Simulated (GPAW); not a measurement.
## Energy-loss spectra of PbS (Galena) at finite momentum

What would EELS show for PbS (Galena) at finite q? The cell comes from an older database entry, whose edges can differ from later determinations, mostly by under a per cent.

Main program and level: GPAW 26.7.0; DFT, PBE, plane-wave PAW (GPAW data sets), scalar-relativistic, RPA, finite momentum transfer.

The database entry behind the starting cell differs from later determinations by our own check (about 0.1 % short), so it need not match the best structure at ambient conditions.

## (1) The starting structure

The structure is cubic, space group Fm-3m (No. 225). Conventional cell: a = 5.931 Å, b = 5.931 Å, c = 5.931 Å, α = 90.00°, β = 90.00°, γ = 90.00°. Nearest to Pb lie 6 S at 2.97 Å. Nearest to S lie 6 Pb at 2.97 Å. Farther neighbours and most contacts between anions are not listed.

## (2) Ground state

First the ground state: is it a metal or has it a gap?

This step: DFT, PBE, plane-wave PAW (GPAW data sets), scalar-relativistic, ground state (GPAW 26.7.0).

File gs.py:

```python
from ase import Atoms
from ase.dft.bandgap import bandgap
from gpaw import GPAW, PW, FermiDirac

atoms = Atoms(['Pb', 'S'],
              cell=[[0.000000000000, 2.965750000000, 2.965750000000],
                    [2.965750000000, 0.000000000000, 2.965750000000],
                    [2.965750000000, 2.965750000000, 0.000000000000]],
              scaled_positions=[[0.000000000000, 0.000000000000, 0.000000000000],
                                [0.500000000000, 0.500000000000, 0.500000000000]],
              pbc=[True, True, True])
atoms.calc = GPAW(mode=PW(500), xc='PBE', kpts={'size': (7, 7, 7), 'gamma': True},
                  occupations=FermiDirac(0.05), maxiter=150, txt='gs.txt')
print('energy (eV)', atoms.get_potential_energy())
print('Fermi level (eV)', atoms.calc.get_fermi_level())
print('valence electrons', atoms.calc.get_number_of_electrons())
print('gap (eV)', bandgap(atoms.calc, output=None)[0])
print('direct gap (eV)', bandgap(atoms.calc, direct=True, output=None)[0])
atoms.calc.write('gs.gpw')
```

Started as:

```
$ OMP_NUM_THREADS=1 python gs.py
```

Numbers of over 12 decimals in the logs are rounded to 6 here.

The log of the run:

```text
__  _  _
 | _ |_)|_||  |
 |__||  | ||/\| - 26.7.0

Versions:
  Python: 3.12.14
  ASE:    3.29.0
  Numpy:  2.5.5
  Scipy:  1.18.1
  Libxc:  7.0.0

Input parameters:
  mode=PW(ecut=500.0),
  kpts=MonkhorstPack(size=(7, 7, 7), gamma=True),
  maxiter=150,
  occupations=Occupations(name='fermi-dirac', width=0.05, fixmagmom=False),
  xc=XC(name='PBE')

Diagonalizing LCAO Hamiltonian
Converting LCAO to pw mode

[...]
|          2 |       -10.582 |     2.000 |
|          3 |       -10.573 |     2.000 |
[...]
|         11 |        11.415 |     0.000 |
|         12 |        11.415 |     0.000 |

Gap: 0.930 eV
Transition (v -> c):
  (s=0, k=19, n=9, [0.43, 0.43, 0.43]) -> (s=0, k=19, n=10, [0.43, 0.43, 0.43])
No difference between direct/indirect transitions

--- standard output ---
energy (eV) -8.966399
Fermi level (eV) 6.459980
valence electrons 20.0
gap (eV) 0.930054
direct gap (eV) 0.930054
[key lines of the parts left out:]
Converged in 9 steps
Free energy:      -8.966401
dipole moment: (-25.073549, -25.073549, -25.073549)  # |e|*Ang
```

The job ended after 9.1 s (1 thread of Arm Neoverse V1, shared host; peak memory 0.14 GiB).

This step gave:

- energy: -8.966 eV
- Fermi energy: 6.460 eV
- gap on the k-mesh: 0.9301 eV
- direct gap on the mesh: 0.9301 eV
- electrons: 20

There is a gap, 0.93 eV on this mesh (points off the mesh can give less).

## (3) Bands for the response

At the fixed density, many empty bands are solved on the mesh of the response, since the spectrum sums over them.

This step: DFT, PBE, plane-wave PAW (GPAW data sets), scalar-relativistic, bands at fixed density (GPAW 26.7.0).

File nscf.py:

```python
from ase.dft.bandgap import bandgap
from gpaw import GPAW, FermiDirac

calc = GPAW('gs.gpw').fixed_density(kpts={'size': (10, 10, 10), 'gamma': True}, nbands=43, convergence={'bands': 37},
                                    occupations=FermiDirac(0.001), txt='nscf.txt')
print('gap (eV)', bandgap(calc, output=None)[0])
print('direct gap (eV)', bandgap(calc, direct=True, output=None)[0])
print('top band over the Fermi level (eV)', min(calc.get_eigenvalues(kpt=k)[36] for k in range(len(calc.get_ibz_k_points()))) - calc.get_fermi_level())
calc.write('full.gpw', mode='all')
```

Started as:

```
$ OMP_NUM_THREADS=1 python nscf.py
```

The log of the run:

```text
Diagonalizing LCAO Hamiltonian
Converting LCAO to pw mode
convergence criteria:
- Maximum integral of absolute [eigenst]ate change: 4e-08 eV^2 / valence electron
maximum number of iterations: 150

SCF iterations
|iter     |      energy | eigst |  dens |
|iter:   1||             | +3.62 |       |
|iter:   2||             | +2.21 |       |
|iter:   3||             | +1.30 |       |
[...]
|iter:  16||             | -6.93 |       |
|iter:  17||             | -7.35 |       |
|iter:  18||             | -7.80c|       |
SCF steps: 18
  __  _  _
 | _ |_)|_||  |
 |__||  | ||/\| - 26.7.0

Versions:
  Python: 3.12.14
  ASE:    3.29.0
  Numpy:  2.5.5
  Scipy:  1.18.1
  Libxc:  7.0.0

Input parameters:
  mode=PW(ecut=500.0),
  convergence={'bands': 37},
  gpts=array([24, 24, 24]),
  kpts=MonkhorstPack(size=(10, 10, 10), gamma=True),
  maxiter=150,
  nbands=43,
  occupations=Occupations(name='fermi-dirac', width=0.001, fixmagmom=False),
  parallel={},
  xc=XC(name='PBE')

--- standard output ---
gap (eV) 0.310103
direct gap (eV) 0.310103
top band over the Fermi level (eV) 29.343484
```

Elapsed: 95 s, on 1 thread; peak memory 0.2 GiB.

This step gave:

```
gap on the k-mesh      : 0.3101 eV
direct gap on the mesh : 0.3101 eV
```

## (4) Loss at finite momentum

At finite momentum transfer the loss function −Im 1/ε shows plasmons and single-particle transitions.

This step: DFT, PBE, plane-wave PAW (GPAW data sets), scalar-relativistic, RPA, finite momentum transfer (GPAW 26.7.0).

File eels.py:

```python
import numpy as np
from gpaw.response.df import DielectricFunction

df = DielectricFunction('full.gpw', frequencies={'type': 'nonlinear', 'domega0': 0.03, 'omega2': 8},
                        ecut=60,
                        eta=0.1,
                        nbands=37,
                        txt='df.txt')
for i, q_c in enumerate([[0.1000000000, 0.0000000000, 0.0000000000], [0.2000000000, 0.0000000000, 0.0000000000], [0.5000000000, 0.0000000000, 0.0000000000]]):
    df.get_eels_spectrum(xc='RPA', q_c=np.array(q_c), filename=f'eels_{i}.csv')
```

Started as:

```
$ OMP_NUM_THREADS=1 python eels.py
```

The log of the run:

```text
Using integrator: PointIntegrator
NonLinearFrequencyDescriptor(from 0.000 to 49.845 eV, 465 points)
Nonperiodic BCs:  [False False False]
Using integrator: PointIntegrator
NonLinearFrequencyDescriptor(from 0.000 to 49.845 eV, 465 points)
Nonperiodic BCs:  [False False False]

Calculating chi0 body with:
    Ground state adapter containing:
    Number of spins: 1
    Number of kpoints: 1000
    Number of irreducible kpoints: 47
    Number of completely occupied states: 10
    Number of partially occupied states: 10

    Linear response parametrization:
    q_c: [0.1, 0.0, 0.0]
    Number of frequency points: 465
    Planewave cutoff: 60.0
    Number of bands: 37
    Number of planewaves: 59
    Broadening (eta): 0.1

Integrating chi0 body.

Symmetries of q_c:
    Direct symmetries (Uq -> q): 6
    Indirect symmetries (TUq -> q): 0
In total 6 allowed symmetries.

220 groups of equivalent kpoints. 78.0% reduction.

Integral kind: spectral function
```

It took 48 s on 1 thread; peak memory 0.3 GiB.

Read-outs, printed or worked out from the files:

| Property | Result |
| --- | --- |
| centre of weight of the strongest loss peak in the window | 15.34 eV |

The loss function −Im 1/ε(q,E) has structure finer than the step of the table below, so its rows give means over 1 eV, whole bins alone (the curve runs from 0 to 29.3 eV). Peaks (eV: height): q = 0.18 Å⁻¹ 15.0: 2.35, 19.9: 1.21, 21.9: 1.57; q = 0.37 Å⁻¹ 8.9: 0.937, 15.9: 1.78, 19.9: 1.12, 21.9: 1.63; q = 0.92 Å⁻¹ 8.9: 0.661, 22.4: 1.52.

The momentum lies along (-0.58, 0.58, 0.58); shown as far as the bands summed reach, 29 eV; sum at mesh points, not converged in k. The loss function −Im 1/ε(q,E) by energy loss; means over each step:

```tsv
energy loss (eV)	q = 0.18 Å⁻¹	q = 0.37 Å⁻¹	q = 0.92 Å⁻¹
1	0.00819	0.00325	9.3e-4
2	0.0187	0.0146	0.00345
3	0.0287	0.0293	0.0173
4	0.0635	0.0421	0.0318
5	0.0976	0.0749	0.0529
6	0.183	0.144	0.1000
7	0.299	0.233	0.127
8	0.415	0.366	0.207
9	0.556	0.761	0.588
10	0.530	0.575	0.537
11	0.685	0.567	0.486
12	0.766	0.692	0.433
13	0.770	0.761	0.479
14	1.29	1.08	0.561
15	2.05	1.62	0.728
16	1.82	1.65	0.701
17	1.01	1.20	0.735
18	0.632	0.715	0.770
19	0.763	0.866	0.860
20	1.00	0.969	1.04
21	1.02	1.01	1.06
22	1.38	1.46	1.40
23	0.806	0.914	1.48
24	0.611	0.707	1.22
25	0.526	0.580	0.852
26	0.503	0.517	0.700
27	0.543	0.531	0.619
28	0.544	0.516	0.523
```

## (5) What came out

- centre of weight of the strongest loss peak in the window (loss at finite momentum, q = 0.18 per Å): 15.3 eV

What this shows: At q = 0.18 Å⁻¹ the loss function has distinct maxima near 8.8 eV, 15.0 eV, 19.9 eV and 21.9 eV. Heights and fine structure depend on the k-mesh and the broadening typed. Spin-orbit coupling is left out although heavy atoms are present. The window ends at 29 eV, and stronger loss can lie above it. Excitons are missing, and the PBE gap shifts the onset of loss.

[Machine, clock and banner lines and Python warnings are left out of the logs.]

[Logs are printed without paths, hosts, clocks, repeated set-up lines and the standing remarks that a program may print on its own settings, such as how far it seeks lower states.]

[Hosts, paths, dates, database ids (printed as entryN), source tags and the programs' standing remarks are cut or masked in the printed files.]
